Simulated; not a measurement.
# Bands by layer and vacuum level of bilayer Se3Br, part 2 of 4

How far below the vacuum do the levels of bilayer Se3Br lie, and where along the normal do they sit?

DFT, PBE, plane-wave PAW, default files, scalar-relativistic.

So far, work function, upper face (eV): step 3 (relaxation) 5.55.

### Step 4. Bands by layer

This is the main run. States are solved along the surface zone's path and weighed by where they lie along the normal, since photoemission sees the top layers.

input.yaml reads:

```yaml
crystal:
  lattice:
    - [3.802484, 0.0, 0.0]
    - [0.0, 3.802484, 0.0]
    - [0.0, 0.0, 19.24095]
  atoms:
    - { symbol: Br, position: [0.5, 0.5, 0.6002976301], spin: 0.3 }
    - { symbol: Se, position: [0.0, 0.0, 0.5886433554], spin: 0.3 }
    - { symbol: Se, position: [0.0, 0.5, 0.4055295072], spin: 0.3 }
    - { symbol: Se, position: [0.5, 0.0, 0.4055295072], spin: 0.3 }
magnetization:
  spin_polarized: true
kpoints:
  mp_grid: { grid: [10, 10, 1] }
scf:
  occupations: { method: fermi_dirac, width: 0.05 }
  n_extra_bands: 8
hamiltonian:
  xc: pbe
  pseudopotentials: { kind: paw }
output:
  forces: true
  write_potential: true
  volumetric_format: []
  efg: { contact_densities: true }
  dos:
    projected: true
    de: 0.05
    e_range: [-30, 12]
    method: { smearing: { sigma: 0.15, scheme: gaussian } }
  eigenstates:
    kpoints:
      - [0.5, 0.5, 0.0]
      - [0.475, 0.475, 0.0]
      - [0.45, 0.45, 0.0]
      - [0.425, 0.425, 0.0]
      - [0.4, 0.4, 0.0]
      - [0.375, 0.375, 0.0]
      # [... 40 more points ...]
      - [0.5, 0.42857143, 0.0]
      - [0.5, 0.46428571, 0.0]
    e_range: [-8.0, 4.0]
    unfold:
      supercell_matrix: [[1, 0, 0], [0, 1, 0], [0, 0, 1]]
      layers: { axis: 3, edges: [0.19764, 0.445913, 0.543197, 0.543297, 0.808187] }
efield:
  axis: 3
  dipole_correction: true
```

The run is started by

```sh
$ dft run input.yaml --threads 4 --pin off --max-ram 8192MiB --backend cpu --events-out ev --progress --plain --runs-dir out
```

Numbers of over 12 decimals in the logs are rounded to 6 here.

The log of the run:

```text
[...]
Crystal: 4 atoms, lattice volume = 278.203 Å³
Basis set: ecut = 420 eV, 5425 PW (Γ), exchange–correlation on 54×54×270 points (8 copies of the dense FFT grid, shifted against one another)
Bands: 36, of which v1, the nominal top of the filled ones, is band 28 counted from 1 (27 counted from 0)
Symmetry: 8 space group operations
k-points: 21 of 100
[...]
Starting moments: Σ|m| = 1.2 μB on 4 of 4 sites
[...]
SCF iter  15: F=-19189.179495 eV  HF=-19189.179495 eV  |F-HF|=5.89e-10  |Δ(HF+E_count)|=  8.66e-10  Δρ=3.01e-7 (↑3.01e-7 ↓2.11e-7)  dr2=1.35e-9  dr2_m=4.05e-11  M=0.000 μB ∫|m|=0.000 μB  ethr=1.46e-11  p=0.016 e·Å  D=1.03e-2 V/Å  ΔV_dip=-0.20 eV  dr2_dipole=1.17e-10  V_vac-E_F(+/−)=5.49/5.69 eV  ⟨swp⟩=9.3  Hψ=8082  notcnv=0
SCF 1 converged in 15 iterations: F = -19189.179495 eV  dr2 = 1.35e-9
[...]
efield: sawtooth ramp at fractional position 0.9529 (kept from the solve that this one continues, or follows in the run), width 0.1000; the density the first Hamiltonian is built on has a dipole p = 0.016 e·Å; the dipole correction subtracts the counter field D = 1.03e-2 V/Å, which shifts the + side's vacuum level by -0.20 eV against the − side's; the planar-averaged density in the ramp window peaks in size at 1.5e-5 e/Å³
SCF converged after 15 iterations
Magnetization: 0.0000 μB (27.5000 up, 27.5000 down)
Absolute magnetization: 0.0000 μB (∫|ρ↑−ρ↓|, with the PAW one-centre terms)
[...]
Per-site moments (μB) at R_I (Å): [(3.68288747563764e-6, 1.112965), (1.0065795952250027e-5, 1.112965), (1.5153939106712055e-6, 1.109114), (1.5153939107320784e-6, 1.109114)]
Free energy (F): -19189.179495 eV
[...]
Internal energy: -19189.148186 eV  (E = F + TS)
E sigma→0 (E₀):  -19189.163840 eV
Entropy (-TS):   -0.031309 eV (-7.827 meV/atom)
Fermi energy:    -0.978407 eV
Dipole field:    D = 0.010319 V/Å  (p = 0.015865 e·Å, saw-weighted, corrected)
Work function:   Φ+ = 5.4939 eV   Φ− = 5.6924 eV
[...]
--- Forces (eV/Å), atoms counted from 1 ---
  atom   1  Br     0.00000000     0.00000000     0.13864922
  atom   2  Se     0.00000000    -0.00000000     0.02520557
  atom   3  Se    -0.00000000     0.00000000    -0.08192487
  atom   4  Se    -0.00000000     0.00000000    -0.08192487
  max |Σ_I F_I| component: 5.06e-6 eV/Å
--- PAW observables at the nuclei: V_zz in 10²¹ V/m², potentials from the cell's mean, atoms counted from 1 ---
  atom   1  Br V_zz =   -53.813433   η = 0.0000   by run symmetry: allowed
            electrostatic potential = -4897.851691 V   contact ρ = 293269.230420 e/Å³   contact ρ_s (e/Å³): all electrons +0.000030, valence +0.000025
  atom   2  Se V_zz =   -61.625915   η = 0.0000   by run symmetry: allowed
[...]
atom   3  Se V_zz =   -42.529620   η = 0.0030   by run symmetry: allowed
[...]
atom   4  Se V_zz =   -42.529620   η = 0.0030   by run symmetry: allowed
[...]
--- Band table (eV; the first three rows and the last of 42) ---
  k-point 0 ↑: bands = [... 24 lower, -4.1966, -0.7861, 0.1874, 1.3352, 1.3352, 2.6400, 2.6400, 3.4320, ... 4 higher]
  k-point 1 ↑: bands = [... 24 lower, -4.1213, -0.9181, 0.0278, 0.9362, 1.0105, 2.1328, 2.2554, 3.5440, ... 4 higher]
  k-point 2 ↑: bands = [... 24 lower, -3.9024, -1.3178, -0.3879, 0.0104, 0.2365, 1.0214, 1.3392, 3.8470, ... 4 higher]
  k-point 20 ↓: bands = [... 24 lower, -2.0271, -2.0271, -1.8819, 2.4518, 2.4518, 4.4082, 4.4109, 4.8752, ... 4 higher]
```

Run time: 27 s. Hardware: 4 threads of AMD EPYC 7B13 (Zen 3), shared host; peak memory 0.92 GiB; 1.7 min of CPU time.

This step gave:

| Property | Result |
| --- | --- |
| free energy | -19189.1795 eV |
| energy at zero smearing | -19189.1638 eV |
| smearing term TS | 0.03131 eV |
| Fermi energy | -0.9784 eV |
| zero of energy | Fermi level |
| share of occupied states in no projected shell | 0.0061 of the occupied states in the window |
| DOS at the Fermi level | 3.515 states/eV/cell |
| work function, upper face | 5.494 eV |
| work function, lower face | 5.692 eV |

A(k,E), total, spin up over k along the path and E. Zero: Fermi level.

Values in eV⁻¹, 12 rows by 16 columns, each cell a mean:
```
1.9 1.6 1.1 0.5 0.1 0.8 1.9 1.8 0.2 0.0 0.0 0.0 0.0 1.1 1.1 2.0
0.0 0.7 0.6 0.5 1.0 1.8 2.0 1.7 1.4 0.1 0.0 0.0 0.3 1.6 1.0 0.0
0.0 0.1 0.8 0.1 0.2 1.6 1.0 1.4 2.1 1.2 0.0 0.0 1.1 1.3 0.0 0.0
0.0 0.0 0.6 1.1 2.0 1.4 1.0 1.1 1.6 2.6 0.7 0.5 2.0 0.2 0.0 0.0
1.8 1.8 2.0 2.6 1.8 0.4 0.1 0.2 0.9 1.7 3.3 2.9 1.7 1.1 1.1 1.6
1.3 1.1 0.7 0.9 0.8 0.0 0.0 0.0 0.1 0.5 3.3 4.7 1.8 2.0 1.9 1.4
0.9 0.5 0.5 1.7 1.5 0.5 0.1 0.1 0.8 2.3 2.5 1.8 1.2 0.2 0.6 0.9
0.2 0.6 1.5 1.5 0.9 1.9 1.9 2.5 2.8 1.9 2.2 2.4 2.5 1.0 0.5 0.2
0.0 0.1 1.1 0.4 1.8 2.8 2.9 2.8 2.7 1.8 0.2 0.1 1.4 1.3 0.1 0.0
0.1 1.3 1.3 1.1 1.1 1.1 1.3 0.9 0.1 0.0 0.0 0.0 0.3 2.1 1.6 0.1
2.4 2.4 1.2 0.9 0.1 0.0 0.0 0.0 0.0 0.0 0.0 0.0 0.0 0.4 2.4 2.6
1.5 0.3 0.1 0.0 0.0 0.0 0.0 0.0 0.0 0.0 0.0 0.0 0.0 0.0 0.1 1.4
```
Columns: k along the path (Å⁻¹) from 0 to 2.82; rows upwards: E (eV) from -7.7 to 3.7.

A(k,E), total, spin dn over k along the path and E. Zero: Fermi level.

Ten even steps from '_' (0.0 eV⁻¹) to '@' (6.0 eV⁻¹), each cell a mean:
```
++--::--____________::--++++______________________....__==++
__::..::--::::..______..____==..__________________--__++..__
____..________::::::==--++::..==________________--..==______
______....__________..::__--==..--______________----..______
________....______..::..::....==::::__________--....________
________....____..--==::..::----==--..______....--__________
__________......--::__::::::____==++--..____..--..__________
__________------==::::______::::..--##==..__==::____________
----==++++--++==::______________..::::****##++--::::::------
++++::______..++____________________::==@@%%----------++++++
____..::::______..____________________==##@@::::::--::______
__________::--__..________________..==++::..++..____________
::::::..__....==--==__________::==++==::--::::..__..::::::::
______..::--::__::::==------::--====::::++++++**::..________
________..----::__::..++++++++==--::====..__::::::__________
______......____--++++----------++==..______..----..________
______..::____::::__--**++++++==______________..--==..______
____......::::__::::..__________________________..::==..____
--==++==::__::::__________________________________----==++--
::::::::::::________________________________________::++::::
++==::__________________________________________________==++
____________________________________________________________
```
Columns: k along the path (Å⁻¹) from 0 to 2.82; rows upwards: E (eV) from -7.7 to 3.7.

A(k,E), top over k along the path and E. Zero: Fermi level.

Ten even steps from '_' (0.0 eV⁻¹) to '@' (6.8 eV⁻¹), each cell a mean:
```
%%**==::________________________________________________##%%
__--::::====--..____________________________________..%%::__
____::________--======**%%++______________________..##______
______::______________==..++##..__________________++::______
______....__________--______..##________________::--________
________--________..::________..##..____________++__________
__________::______--__------____--++..________==::__________
__________::..::======______----..--**::____::==____________
--::::::----##::==______________::::--++----##::::::::::::--
....________..==__________________..--++####--________......
______________________________________..----..........______
____________________________________..........______________
======..____..==::..____________....__==++==______..--======
______::--::--__--............____::----%%%%##==--::..______
__________====--__--..________..==--##**....==::____________
__________::____----==------====%%##::______::++..__________
________--__________++@@@@@@@@##..____________::++__________
______....______====::__________________________::==________
____::::__..====__________________________________++**______
__::--==++==________________________________________--%%::__
@@##==..________________________________________________%%@@
____________________________________________________________
```
Columns: k along the path (Å⁻¹) from 0 to 2.82; rows upwards: E (eV) from -7.7 to 3.7.

A(k,E), middle over k along the path and E. Zero: Fermi level.

Ten even steps from '_' (0.00 eV⁻¹) to '@' (1.88 eV⁻¹), each cell a mean:
```
::......______________..::::____________________________..::
________..__________________..____________________..__..____
____________________......____..________________..__..______
____________________________..__..______________..__________
______________________..--..__..__..__________..____________
________________..==++--..--====....________________________
____________..--++::__::::::____==--..______________________
__________--++==--::--______----..::++::____::______________
++==**%%%%++==::..______________::::..======::::------======
@@@@==..______::__________________..----++========++**@@@@@@
____::==--____________________________--**@@==++++++==______
________..====____________________..==**--::++..____________
......______..------__________::====::..........____........
______..::::____....----------::::::..__::::----::..________
________..::----__....::::::::::::..::::________..__________
________________--======--==--::::::..__________..__________
______________....__..........::__________________::________
__________....______________________________________::______
..::::....__________________________________________..::::..
..____________________________________________________..__..
..______________________________________________________....
____________________________________________________________
```
Columns: k along the path (Å⁻¹) from 0 to 2.82; rows upwards: E (eV) from -7.7 to 3.7.

Peaks of A(k,E) at the labelled points: for each region the eleven nearest the zero at most, each over 6 % of that point's highest, and the highest may be left out; weight and spread sum the levels within three half widths or 0.3 eV, so near peaks share levels. Peaks of the spectral function, the first 40 of 59 rows:

| point | weight on | E (eV) | A (1/eV) | weight near the peak | rms spread of levels (eV) |
| --- | --- | --- | --- | --- | --- |
| M | total | -6.88 | 24.63 | 4 | 0 |
| M | total | -6.18 | 24.83 | 4 | 0.002 |
| M | total | -2.84 | 12.66 | 2 | 0 |
| M | total | -1.04 | 26.24 | 6 | 0.068 |
| M | total | -0.9 | 15.27 | 6 | 0.068 |
| M | total | 3.44 | 24.54 | 4 | 0 |
| M | top | -6.88 | 23.63 | 3.859 | 0 |
| M | top | -2.84 | 11.25 | 1.782 | 0 |
| M | top | -0.9 | 9.737 | 1.565 | 0.021 |
| M | top | 3.44 | 22.52 | 3.671 | 0 |
| M | middle | -6.88 | 0.847 | 0.136 | 0 |
| M | middle | -6.18 | 1.948 | 0.315 | 0.002 |
| M | middle | -2.84 | 1.315 | 0.207 | 0 |
| M | middle | -1.04 | 7.119 | 1.544 | 0.066 |
| M | middle | -0.9 | 3.541 | 1.544 | 0.066 |
| M | middle | 3.44 | 1.731 | 0.282 | 0 |
| Γ | total | -4.92 | 25.18 | 4 | 0 |
| Γ | total | -4.54 | 12.97 | 2 | 0 |
| Γ | total | -3.96 | 25.39 | 4 | 0 |
| Γ | total | -3.22 | 12.88 | 2 | 0 |
| Γ | total | 0.2 | 12.5 | 2 | 0 |
| Γ | total | 1.16 | 12.66 | 2 | 0 |
| Γ | total | 2.32 | 25.13 | 4 | 0 |
| Γ | total | 3.62 | 25.49 | 4 | 0 |
| Γ | top | -4.92 | 24.24 | 3.873 | 0 |
| Γ | top | -4.54 | 8.075 | 1.241 | 0 |
| Γ | top | -3.22 | 3.183 | 0.495 | 0 |
| Γ | top | 0.2 | 9.977 | 1.601 | 0 |
| Γ | top | 2.32 | 24.04 | 3.837 | 0 |
| Γ | middle | -4.92 | 0.747 | 0.111 | 0 |
| Γ | middle | -4.54 | 2.889 | 0.463 | 0 |
| Γ | middle | -3.96 | 1.729 | 0.269 | 0 |
| Γ | middle | -3.22 | 2.433 | 0.381 | 0 |
| Γ | middle | 0.2 | 2.238 | 0.358 | 0 |
| Γ | middle | 1.16 | 3.255 | 0.517 | 0 |
| Γ | middle | 2.32 | 0.984 | 0.155 | 0 |
| Γ | middle | 3.62 | 1.549 | 0.243 | 0 |
| X | total | -3.38 | 20.72 | 4 | 0.024 |
| X | total | -2.8 | 13.01 | 2 | 0 |
| X | total | -1.94 | 13.15 | 2 | 0 |

The DOS has structure finer than the step of the table below, so its rows give means over 1 eV, whole bins alone (the curve runs from -18.7 to 5.53 eV). Peaks (eV: height): total -4.2: 3.72, -3.1: 4.04, -0.7: 5.13, 0.0: 3.65; Se 4p -4.2: 2.11, -2.1: 2.12, -0.7: 4.57, 0.0: 2.95; Br 4p -5.9: 0.630, -5.3: 1.01, -4.2: 1.42, -3.0: 2.17; Se 4s -14.3: 0.866, -13.6: 1.01, -12.3: 3.11, -11.4: 1.38; Br 4s -16.0: 2.13.

Table of DOS by E, zero at the Fermi level; means over each step; values in states/eV/cell:

| E (eV) | total | Se 4p | Br 4p | Se 4s | Br 4s |
| --- | --- | --- | --- | --- | --- |
| -18 | 0 | 0 | 0 | 0 | 0 |
| -17 | 0.372 | 0.0142 | 0.00304 | 0.0711 | 0.283 |
| -16 | 1.61 | 0.127 | 0.00944 | 0.0840 | 1.38 |
| -15 | 0.431 | 0.0225 | 1.7e-4 | 0.387 | 0.0209 |
| -14 | 0.826 | 0.101 | 4.2e-4 | 0.722 | 0.00101 |
| -13 | 1.66 | 0.116 | 0.0904 | 1.44 | 0.0174 |
| -12 | 2.06 | 0.0961 | 0.0881 | 1.77 | 0.103 |
| -11 | 0.742 | 0.0649 | 0.00524 | 0.632 | 0.0391 |
| -10 | 0.284 | 0.0180 | 8.2e-6 | 0.266 | 1.4e-5 |
| -9 | 0.0101 | 4.0e-5 | 0 | 0.0101 | 0 |
| -8 | 0 | 0 | 0 | 0 | 0 |
| -7 | 0.298 | 0.125 | 0.169 | 0.00180 | 8.0e-4 |
| -6 | 1.34 | 0.814 | 0.494 | 0.0196 | 0.00740 |
| -5 | 2.03 | 1.17 | 0.771 | 0.0564 | 0.0144 |
| -4 | 2.85 | 1.57 | 1.16 | 0.0887 | 0.0152 |
| -3 | 3.20 | 1.44 | 1.59 | 0.135 | 0.00808 |
| -2 | 2.02 | 1.78 | 0.150 | 0.0639 | 0.00320 |
| -1 | 3.96 | 3.59 | 0.203 | 0.0654 | 0.0513 |
| 0 | 2.47 | 2.03 | 0.321 | 0.0580 | 0.0236 |
| 1 | 1.73 | 1.37 | 0.256 | 0.0549 | 0.0154 |
| 2 | 1.51 | 1.09 | 0.346 | 0.0319 | 0.00752 |
| 3 | 1.43 | 1.08 | 0.284 | 0.0213 | 0.00172 |
| 4 | 0.826 | 0.716 | 0.00726 | 0.00891 | 8.9e-6 |
| 5 | 1.68 | 0.432 | 6.9e-4 | 0.00196 | 2.4e-5 |

(Part 2 of 4 ends here.)

[Logs are printed without paths, hosts, clocks, repeated set-up lines and the standing remarks that a program may print on its own settings, such as how far it seeks lower states.]

[Hosts, paths, dates, database ids (printed as entryN), source tags and the programs' standing remarks are cut or masked in the printed files.]

[Maps of the electrostatic potential energy from the program leave out the sawtooth potential of an applied field or a dipole correction, so their vacuum need not be flat; work functions include it.]
